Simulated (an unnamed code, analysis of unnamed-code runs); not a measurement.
**Does In_Al go to the (001) surface of MgAl2C2?**

How does the energy of In_Al change with depth under the (001) face of MgAl2C2? Model: a cell of 90 host atoms with 1 Al taken out and 1 In put in, a symmetric slab with vacuum.

Main program and level: unnamed code; plane-wave PAW DFT, PBE and LDA; a slab with vacuum, neutral defects.

## Step 1: The structure

The cell holds 90 atoms: 18 Mg, 35 Al, 36 C and 1 In. Its edges and angles: a = 10.172 Å, b = 10.172 Å, c = 23.000 Å, α = 90.0°, β = 90.0°, γ = 120.0°. It derives from MgAl2C2 (space group P-3m1), repeated 3×3×1. Vacuum lies along c. Nearest the centre at fractional (0.444, 0.554, 0.715): In45 at 0.00 Å, C19 at 2.00 Å, C59 at 2.00 Å, C49 at 2.00 Å, Mg42 at 2.81 Å, Mg82 at 2.81 Å, Mg52 at 2.81 Å, Al85 at 3.39 Å.

Coordinates:

```xyz
90
Lattice="10.1719 0.0000 0.0000 -5.0860 8.8092 0.0000 0.0000 0.0000 23.0000" Properties=species:S:1:pos:R:3
Mg    0.0038   -0.0095    8.5893
Mg    0.0035   -0.0100   14.4217
Al    0.0036    1.9478   10.6289
Al    1.6992    0.9693    6.5720
Al    0.0037    1.9474   16.4390
Al    1.6989    0.9690   12.3818
C     1.6989    0.9690   10.1675
C     0.0038    1.9481    6.9837
C     1.6990    0.9686   16.0270
C     0.0036    1.9478   12.8434
Mg   -1.6920    2.9269    8.5894
Mg   -1.6913    2.9264   14.4217
Al   -1.6916    4.8842   10.6291
Al    0.0037    3.9057    6.5720
Al   -1.6917    4.8838   16.4389
Al    0.0038    3.9053   12.3816
C     0.0038    3.9054   10.1676
C    -1.6916    4.8846    6.9838
C     0.0036    3.9050   16.0271
C    -1.6915    4.8841   12.8433
Mg   -3.3868    5.8634    8.5893
Mg   -3.3870    5.8627   14.4217
Al   -3.3869    7.8206   10.6292
Al   -1.6914    6.8421    6.5719
Al   -3.3871    7.8202   16.4389
Al   -1.6917    6.8417   12.3819
C    -1.6916    6.8418   10.1676
C    -3.3867    7.8209    6.9837
C    -1.6918    6.8414   16.0271
C    -3.3870    7.8205   12.8433
Mg    3.3946   -0.0097    8.5893
Mg    3.3941   -0.0100   14.4216
Al    3.3942    1.9478   10.6291
Al    5.0898    0.9695    6.5721
Al    3.3943    1.9475   16.4389
Al    5.0895    0.9688   12.3817
C     5.0896    0.9689   10.1676
C     3.3944    1.9482    6.9838
C     5.0896    0.9687   16.0269
C     3.3943    1.9477   12.8432
Mg    1.6990    2.9268    8.5891
Mg    1.6989    2.9265   14.4214
Al    1.6992    4.8841   10.6289
Al    3.3944    3.9058    6.5720
In    1.6989    4.8839   16.4390
Al    3.3945    3.9053   12.3818
C     3.3945    3.9054   10.1675
C     1.6990    4.8845    6.9838
C     3.3943    3.9050   16.0272
C     1.6991    4.8840   12.8434
Mg    0.0038    5.8632    8.5893
Mg    0.0036    5.8628   14.4214
Al    0.0037    7.8205   10.6291
Al    1.6992    6.8421    6.5720
Al    0.0036    7.8203   16.4388
Al    1.6990    6.8416   12.3817
C     1.6991    6.8417   10.1676
C     0.0039    7.8210    6.9839
C     1.6989    6.8414   16.0271
C     0.0037    7.8204   12.8434
Mg    6.7850   -0.0095    8.5893
Mg    6.7848   -0.0101   14.4212
Al    6.7849    1.9477   10.6292
Al    8.4804    0.9694    6.5720
Al    6.7850    1.9474   16.4388
Al    8.4803    0.9690   12.3817
C     8.4803    0.9690   10.1677
C     6.7851    1.9483    6.9839
C     8.4803    0.9686   16.0271
C     6.7849    1.9476   12.8433
Mg    5.0897    2.9270    8.5895
Mg    5.0897    2.9261   14.4215
Al    5.0898    4.8842   10.6292
Al    6.7850    3.9059    6.5720
Al    5.0896    4.8838   16.4388
Al    6.7851    3.9052   12.3819
C     6.7850    3.9053   10.1675
C     5.0897    4.8847    6.9837
C     6.7850    3.9050   16.0270
C     5.0898    4.8841   12.8433
Mg    3.3947    5.8634    8.5892
Mg    3.3941    5.8627   14.4215
Al    3.3944    7.8206   10.6291
Al    5.0899    6.8423    6.5718
Al    3.3942    7.8202   16.4389
Al    5.0897    6.8417   12.3819
C     5.0897    6.8418   10.1674
C     3.3945    7.8210    6.9837
C     5.0895    6.8414   16.0269
C     3.3943    7.8205   12.8433
```

The cell's shortest repeat is 10.2 Å.

## Step 2: The clean slab

The slab is cut stoichiometric, symmetric and without a dipole, at the in-plane lattice of the database's bulk structure, and all its atoms relax. Miller indices refer to pymatgen's conventional standard cell, whose axes can be ordered otherwise than in the space-group symbol.

Input file slab/input.yaml:

```yaml
crystal:
  lattice:
    - [3.390646, 0.0, 0.0]
    - [-1.695323, 2.936386, 0.0]
    - [0.0, 0.0, 23.0]
  atoms:
    - { symbol: Mg, position: [0.0, 0.0, 0.3733975] }
    - { symbol: Mg, position: [0.0, 0.0, 0.6266025] }
    - { symbol: Al, position: [0.3333333, 0.6666667, 0.4620215] }
    - { symbol: Al, position: [0.6666667, 0.3333333, 0.2847734] }
    - { symbol: Al, position: [0.3333333, 0.6666667, 0.7152266] }
    - { symbol: Al, position: [0.6666667, 0.3333333, 0.5379785] }
    - { symbol: C, position: [0.6666667, 0.3333333, 0.4417831] }
    - { symbol: C, position: [0.3333333, 0.6666667, 0.3050119] }
    - { symbol: C, position: [0.6666667, 0.3333333, 0.6949881] }
    - { symbol: C, position: [0.3333333, 0.6666667, 0.5582169] }
basis:
  ecutwfc: 420
  xc_grid: 2
hamiltonian:
  xc: pbe
  pseudopotentials: { kind: paw, paw: { folder: soft_1 } }
kpoints:
  mp_grid: { grid: [3, 3, 1] }
scf:
  occupations: { method: fermi_dirac, width: 0.01 }
  max_iter: 80
relax:
  f_tol: 0.01
  max_steps: 100
  random_displacement: { amplitude: 0.03, seed: 1512 }
output:
  forces: true
  eigenvalues: true
```

The run is started by

```
$ dft run input.yaml --threads 32 --pin off --max-ram 84787MiB --backend cuda --events-out ev --progress --plain --runs-dir out --max-vram 78GiB
```

Numbers of over 12 decimals in the logs are rounded to 6 here.

Log:

```text
[...]
Engine: dft, aarch64-unknown-linux-gnu
[...]
Pseudopotential: Mg, paw, valence charge 10, recommended cutoff 420 eV (normal), soft_1/Mg.paw
Pseudopotential: Al, paw, valence charge 3, recommended cutoff 420 eV (normal), soft_1/Al.paw
Pseudopotential: C, paw, valence charge 4, recommended cutoff 420 eV (normal), soft_1/C.paw
Functional definition: PBE
[...]
Crystal: 10 atoms, lattice volume = 228.994 Å³
Basis set: ecut = 420 eV, 4505 PW (Γ), exchange–correlation on 48×48×320 points (8 copies of the dense FFT grid, shifted against one another)
Bands: 34, of which v1, the nominal top of the filled ones, is band 24 counted from 1 (23 counted from 0)
[...]
k-points: 5 of 9 (time reversal used)
[...]
Functional: x = pbe(κ = 0.804, μ = 0.219515), c = pbe(β = 0.066725)
SCF iter   1: F=—  HF=-7010.760729 eV  |F-HF|=—  |Δ(HF+E_count)|=         —  Δρ=9.58e-2  dr2=3.89e1  ethr=3.10e-3  ⟨swp⟩=8.0  Hψ=863  notcnv=0  defer=3
[...]
SCF iter   8: F=-6999.682868 eV  HF=-6999.682868 eV  |F-HF|=3.47e-9  |Δ(HF+E_count)|=   3.43e-8  Δρ=1.88e-6  dr2=1.13e-8  ethr=2.08e-10  ⟨swp⟩=10.4  Hψ=656  notcnv=0
SCF 5 converged in 8 iterations: F = -6999.682868 eV  dr2 = 1.13e-8
relax step   5: F+E_penalty+E_count = -6999.68286781 eV  Δ(F+E_penalty+E_count) = -1.241e-4 eV  max|allowed force component| = 6.037e-3 eV/Å  Δτ_max = 0.0063 Å  (8 SCF iters, accepted)
SCF converged after 8 iterations
Free energy (F): -6999.682868 eV
[...]
Fermi energy:    3.213600 eV
--- Per-component energies (eV) ---
[...]
--- Forces (eV/Å), atoms counted from 1 ---
[...]
--- Band table (eV; the first three rows and the last of 5) ---
[...]
--- Relaxed structure (5 steps of the walk, 5 accepted, 0 SCFs on fresh bases) ---
[...]
```

Elapsed: 3 s, on 1 × NVIDIA GB200 with 32 threads of Arm Neoverse V2, shared host; peak memory 1 GiB; 9.3 s of CPU time.

Relaxation path:

```csv
step,energy less that of the first step (eV),largest force component (eV/Å)
1,0.0000,0.7867
2,-0.0781,0.4519
3,-0.1000,0.0196
4,-0.1000,0.0186
5,-0.1001,0.0060
```

The atoms that moved most (Å, from the sites as typed, ahead of the random displacement, the mean shift of all atoms taken out):

```csv
atom,dx,dy,dz,length
Al4,0.000,0.000,0.040,0.040
Al5,0.000,0.000,-0.040,0.040
C10,0.000,0.000,-0.026,0.026
C7,0.000,0.000,0.026,0.026
C9,0.000,0.000,0.022,0.022
C8,0.000,0.000,-0.022,0.022
Mg2,0.000,0.000,-0.012,0.012
Mg1,0.000,0.000,0.012,0.012
```

With the common shift taken out, atoms move by up to 0.04 Å from the bulk-cut sites, and by up to 0.04 Å along the normal.

On a dense mesh the slab's energy differs by 83 meV an atom, so the supercells take one more k-point along each vector.

## Step 3: Does the supercell reconstruct?

The clean supercell is relaxed from displaced atoms, since a reconstruction that only the larger cell allows would otherwise be counted to the defect.

Input file pristine.relax/input.yaml:

```yaml
crystal:
  lattice:
    - [10.171938, 0.0, 0.0]
    - [-5.085969, 8.809158, 0.0]
    - [0.0, 0.0, 23.0]
  atoms:
    - { symbol: Mg, position: [-0.00019333, -0.00111814, 0.37416747] }
    - { symbol: Mg, position: [-0.00018095, -0.00109586, 0.6263031] }
    - { symbol: Al, position: [0.11091284, 0.22109508, 0.4625815] }
    - { symbol: Al, position: [0.22202073, 0.10999289, 0.28675695] }
[... 80 atom lines left out ...]
    - { symbol: Al, position: [0.77760217, 0.88780404, 0.71371765] }
    - { symbol: Al, position: [0.88869129, 0.77665281, 0.53788624] }
    - { symbol: C, position: [0.88869001, 0.77665012, 0.44316679] }
    - { symbol: C, position: [0.77757584, 0.88776996, 0.30429974] }
    - { symbol: C, position: [0.88871311, 0.776693, 0.69617596] }
    - { symbol: C, position: [0.77757925, 0.88776267, 0.5573012] }
basis:
  ecutwfc: 420
  xc_grid: 2
hamiltonian:
  xc: pbe
  pseudopotentials: { kind: paw, paw: { folder: soft_1 } }
kpoints:
  mp_grid: { grid: [2, 2, 1] }
scf:
  occupations: { method: fermi_dirac, width: 0.01 }
  max_iter: 100
output:
  forces: true
relax:
  f_tol: 0.015
  max_steps: 80
  random_displacement: { amplitude: 0.05, seed: 1521 }
```

Log:

```text
[...]
Crystal: 90 atoms, lattice volume = 2060.943 Å³
Basis set: ecut = 420 eV, 40121 PW (Γ), exchange–correlation on 144×144×320 points (8 copies of the dense FFT grid, shifted against one another)
Bands: 306, of which v1, the nominal top of the filled ones, is band 216 counted from 1 (215 counted from 0)
[...]
k-points: 4
[...]
relax step   1: F+E_penalty+E_count = -63003.06354409 eV  Δ(F+E_penalty+E_count) = +0.000e0 eV  max|allowed force component| = 1.599e0 eV/Å  Δτ_max = 0.0000 Å  (10 SCF iters, dr2 threshold 5.63e-6 eV, [...]
[...]
SCF iter   2: F=—  HF=-63004.174994 eV  |F-HF|=—  |Δ(HF+E_count)|=   1.17e-1  Δρ=1.43e-3  dr2=6.09e-2  ethr=1.06e-4  ⟨swp⟩=2.2  Hψ=1333  notcnv=0  defer=340
[...]
SCF iter   6: F=-63004.159177 eV  HF=-63004.159186 eV  |F-HF|=9.26e-6  |Δ(HF+E_count)|=   1.51e-5  Δρ=2.26e-5  dr2=2.10e-5  ethr=2.31e-8  ⟨swp⟩=3.0  Hψ=3547  notcnv=0
SCF 2 converged in 6 iterations: F = -63004.159177 eV  dr2 = 2.10e-5
[...]
SCF 5 converged in 7 iterations: F = -63004.543874 eV  dr2 = 3.10e-8
relax step   5: F+E_penalty+E_count = -63004.54387352 eV  Δ(F+E_penalty+E_count) = -1.265e-3 eV  max|allowed force component| = 3.715e-3 eV/Å  Δτ_max = 0.0063 Å  (7 SCF iters, accepted)
SCF converged after 7 iterations
[...]
```

It took 6.3 s on 1 × NVIDIA GB200 with 32 threads; peak memory 1.4 GiB.

Atoms end at most 0.03 Å from the small cell's positions, so the small cell's structure is at least a local minimum.

## Step 4: The defect, layer by layer

Each layer's defect is relaxed from random displacements. Layer 1 is shown in full.

Input file layer1_M0.relax/input.yaml:

```yaml
crystal:
  lattice:
    - [10.171938, 0.0, 0.0]
    - [-5.085969, 8.809158, 0.0]
    - [0.0, 0.0, 23.0]
  atoms:
    - { symbol: Mg, position: [-0.00017198, -0.00108165, 0.37344608] }
    - { symbol: Mg, position: [-0.0002258, -0.00113207, 0.62702954] }
    - { symbol: Al, position: [0.11091644, 0.22111642, 0.46212765] }
    - { symbol: Al, position: [0.22206672, 0.11003875, 0.28573834] }
    - { symbol: Al, position: [0.11090314, 0.22107023, 0.71474123] }
    - { symbol: Al, position: [0.22201363, 0.10999516, 0.5383403] }
    - { symbol: C, position: [0.2220192, 0.10999956, 0.4420641] }
    - { symbol: C, position: [0.11094589, 0.22114483, 0.30364084] }
    - { symbol: C, position: [0.22200846, 0.10995526, 0.69682735] }
    - { symbol: C, position: [0.11091244, 0.22110887, 0.55841042] }
    - { symbol: Mg, position: [-0.00021642, 0.33225267, 0.37345013] }
    - { symbol: Mg, position: [-0.00017598, 0.33219936, 0.62702849] }
    - { symbol: Al, position: [0.11092239, 0.55444968, 0.46213483] }
    - { symbol: Al, position: [0.22204667, 0.44336798, 0.28573837] }
    - { symbol: Al, position: [0.11089311, 0.55440319, 0.71473671] }
    - { symbol: Al, position: [0.22203646, 0.44332731, 0.53833108] }
    - { symbol: C, position: [0.22203827, 0.44333884, 0.44206933] }
    - { symbol: C, position: [0.11094654, 0.55448807, 0.30364137] }
    - { symbol: C, position: [0.22200568, 0.44329408, 0.69683241] }
    - { symbol: C, position: [0.11092107, 0.55443198, 0.55840326] }
    - { symbol: Mg, position: [-0.00015261, 0.66560616, 0.37344912] }
    - { symbol: Mg, position: [-0.00021536, 0.66552275, 0.62703152] }
    - { symbol: Al, position: [0.11092235, 0.88778203, 0.46213832] }
    - { symbol: Al, position: [0.22207001, 0.77670665, 0.28573381] }
    - { symbol: Al, position: [0.11088268, 0.88773686, 0.71473569] }
    - { symbol: Al, position: [0.22202205, 0.77665773, 0.53834263] }
    - { symbol: C, position: [0.22203335, 0.77667006, 0.44206806] }
    - { symbol: C, position: [0.11096618, 0.88782031, 0.30363707] }
    - { symbol: C, position: [0.22199686, 0.77662646, 0.69682843] }
    - { symbol: C, position: [0.1109123, 0.88776931, 0.55840272] }
    - { symbol: Mg, position: [0.33317065, -0.00110099, 0.3734492] }
    - { symbol: Mg, position: [0.33310112, -0.00113442, 0.62702722] }
    - { symbol: Al, position: [0.44424001, 0.2211075, 0.46213274] }
    - { symbol: Al, position: [0.5554007, 0.11005621, 0.28574312] }
    - { symbol: Al, position: [0.4442307, 0.22107184, 0.71473311] }
    - { symbol: Al, position: [0.55533206, 0.10997315, 0.53833423] }
    - { symbol: C, position: [0.55534803, 0.10998606, 0.44207084] }
    - { symbol: C, position: [0.44428492, 0.22115992, 0.30364165] }
    - { symbol: C, position: [0.55534205, 0.10996259, 0.69682026] }
    - { symbol: C, position: [0.44423634, 0.22109562, 0.55840074] }
    - { symbol: Mg, position: [0.3331509, 0.33224113, 0.37343835] }
    - { symbol: Mg, position: [0.33312515, 0.33221059, 0.62701776] }
    - { symbol: Al, position: [0.44426588, 0.55443596, 0.46212738] }
    - { symbol: Al, position: [0.55539185, 0.4433814, 0.2857385] }
    - { symbol: In, position: [0.44422633, 0.55440747, 0.71473785] }
    - { symbol: Al, position: [0.55536711, 0.44331843, 0.53833734] }
    - { symbol: C, position: [0.55537986, 0.443332, 0.44206359] }
    - { symbol: C, position: [0.44426959, 0.55448058, 0.30364464] }
    - { symbol: C, position: [0.55533587, 0.44329316, 0.69683448] }
    - { symbol: C, position: [0.44425367, 0.554424, 0.55840778] }
    - { symbol: Mg, position: [0.33316294, 0.66558235, 0.37344876] }
    - { symbol: Mg, position: [0.33311448, 0.66553064, 0.62701775] }
    - { symbol: Al, position: [0.44424983, 0.88776696, 0.46213481] }
    - { symbol: Al, position: [0.55539498, 0.77670188, 0.28573924] }
    - { symbol: Al, position: [0.44422614, 0.88774477, 0.71472939] }
    - { symbol: Al, position: [0.55535299, 0.77664247, 0.53833459] }
    - { symbol: C, position: [0.55536702, 0.77665997, 0.44207122] }
    - { symbol: C, position: [0.44429287, 0.88782159, 0.3036477] }
    - { symbol: C, position: [0.55533209, 0.77662728, 0.69683071] }
    - { symbol: C, position: [0.44424272, 0.88775558, 0.55840871] }
    - { symbol: Mg, position: [0.6664913, -0.00108038, 0.3734471] }
    - { symbol: Mg, position: [0.66643645, -0.00114989, 0.6270097] }
    - { symbol: Al, position: [0.77756918, 0.2211015, 0.46213885] }
    - { symbol: Al, position: [0.88872619, 0.11004898, 0.28573794] }
    - { symbol: Al, position: [0.77756609, 0.22106875, 0.7147293] }
    - { symbol: Al, position: [0.88869377, 0.10999449, 0.53833562] }
    - { symbol: C, position: [0.88869169, 0.10999966, 0.44207299] }
    - { symbol: C, position: [0.7776235, 0.22117028, 0.30364654] }
    - { symbol: C, position: [0.88867825, 0.10995554, 0.69683093] }
    - { symbol: C, position: [0.7775618, 0.22108839, 0.5584043] }
    - { symbol: Mg, position: [0.66649849, 0.33227191, 0.37345699] }
    - { symbol: Mg, position: [0.66645081, 0.33216737, 0.62702114] }
    - { symbol: Al, position: [0.77760044, 0.55445001, 0.4621372] }
    - { symbol: Al, position: [0.88872632, 0.4433931, 0.28573752] }
    - { symbol: Al, position: [0.77755836, 0.55440229, 0.71473059] }
    - { symbol: Al, position: [0.88869804, 0.44331633, 0.53834148] }
    - { symbol: C, position: [0.8886965, 0.44332474, 0.44206649] }
    - { symbol: C, position: [0.77761933, 0.55450537, 0.30363793] }
    - { symbol: C, position: [0.88867725, 0.44329339, 0.6968243] }
    - { symbol: C, position: [0.77758913, 0.55443015, 0.55840411] }
    - { symbol: Mg, position: [0.66653016, 0.66559722, 0.37344435] }
    - { symbol: Mg, position: [0.66643846, 0.6655231, 0.62702032] }
    - { symbol: Al, position: [0.77759006, 0.88777603, 0.46213464] }
    - { symbol: Al, position: [0.88874704, 0.7767261, 0.28573237] }
    - { symbol: Al, position: [0.77754936, 0.88773448, 0.71473542] }
    - { symbol: Al, position: [0.8886904, 0.77665636, 0.53834354] }
    - { symbol: C, position: [0.8887078, 0.77667265, 0.44206237] }
    - { symbol: C, position: [0.77761987, 0.88782303, 0.30363785] }
    - { symbol: C, position: [0.88866524, 0.77662825, 0.69682064] }
    - { symbol: C, position: [0.77757489, 0.88776736, 0.5584041] }
basis:
  ecutwfc: 420
  xc_grid: 2
hamiltonian:
  xc: pbe
  pseudopotentials: { kind: paw, paw: { folder: soft_1 } }
kpoints:
  mp_grid: { grid: [2, 2, 1] }
scf:
  occupations: { method: fermi_dirac, width: 0.01 }
  max_iter: 80
output:
  forces: true
relax:
  f_tol: 0.03
  max_steps: 90
  random_displacement: { amplitude: 0.05, seed: 1513 }
```

Log:

```text
[...]
Crystal: 90 atoms, lattice volume = 2060.943 Å³
Basis set: ecut = 420 eV, 40121 PW (Γ), exchange–correlation on 144×144×320 points (8 copies of the dense FFT grid, shifted against one another)
[...]
relax step   1: F+E_penalty+E_count = -68060.50181123 eV  Δ(F+E_penalty+E_count) = +0.000e0 eV  max|allowed force component| = 4.187e0 eV/Å  Δτ_max = 0.0000 Å  (10 SCF iters, dr2 threshold 2.25e-5 eV, [...]
[...]
SCF iter   2: F=—  HF=-68062.877971 eV  |F-HF|=—  |Δ(HF+E_count)|=   2.99e-1  Δρ=2.13e-3  dr2=1.30e-1  ethr=2.62e-4  ⟨swp⟩=2.8  Hψ=1527  notcnv=0  defer=338
[...]
SCF iter   6: F=-68062.842458 eV  HF=-68062.842482 eV  |F-HF|=2.37e-5  |Δ(HF+E_count)|=   1.25e-5  Δρ=3.15e-5  dr2=4.64e-5  ethr=2.26e-8  ⟨swp⟩=3.0  Hψ=3953  notcnv=0
SCF 2 converged in 6 iterations: F = -68062.842458 eV  dr2 = 4.64e-5
[...]
SCF 5 converged in 5 iterations: F = -68063.290503 eV  dr2 = 7.58e-9
relax step   5: F+E_penalty+E_count = -68063.29050325 eV  Δ(F+E_penalty+E_count) = -3.280e-6 eV  max|allowed force component| = 2.797e-2 eV/Å  Δτ_max = 0.0000 Å  (5 SCF iters, accepted)
SCF converged after 5 iterations
[...]
```

The job ended after 6.7 s (1 × NVIDIA GB200 with 32 threads; peak memory 1.4 GiB; 26 s of CPU time).

Step by step:

```csv
step,energy less that of the first step (eV),largest force component (eV/Å)
1,0.0000,4.1874
2,-2.3406,0.9250
3,-2.6765,0.3407
4,-2.7887,0.0282
5,-2.7887,0.0280
```

The atoms that moved most (Å, from the sites as typed, ahead of the random displacement, the mean shift of all atoms taken out):

```csv
atom,dx,dy,dz,length
In45,0.001,0.000,0.270,0.270
C49,0.108,-0.062,-0.032,0.129
C59,0.000,0.124,-0.035,0.129
C19,-0.107,-0.062,-0.036,0.129
Al75,0.037,-0.002,-0.006,0.038
Al55,-0.017,0.033,-0.008,0.038
Al35,0.020,-0.031,-0.006,0.038
Al85,0.017,0.032,-0.007,0.037
```

Neighbours of In45 at the end:

```csv
atom,distance (Å)
C49,2.200
C59,2.201
C19,2.202
Mg52,2.984
Mg82,2.985
Mg42,2.988
Al85,3.438
Al75,3.438
Al35,3.438
Al5,3.438
Al15,3.439
Al55,3.440
```

All relaxations:

```csv
layer,depth (Å),moment (μB),outcome,structures computed,largest displacement from the input (Å),time
1,0.00,0,converged,5,0.27,6.7 s
2,4.06,0,converged,6,0.18,7.2 s
```

The relaxation ends 31 meV an atom lower than the displaced start, with a largest force component of 0.028 eV/Å.

(Part 1 of 2 ends here.)

[Logs are printed without paths, hosts, clocks, repeated set-up lines and the standing remarks that a program may print on its own settings, such as how far it seeks lower states.]

[Hosts, paths, dates, database ids (printed as entryN), source tags and the programs' standing remarks are cut or masked in the printed files.]

[Maps of the electrostatic potential energy from the unnamed code leave out the sawtooth potential of an applied field or a dipole correction, so their vacuum need not be flat.]
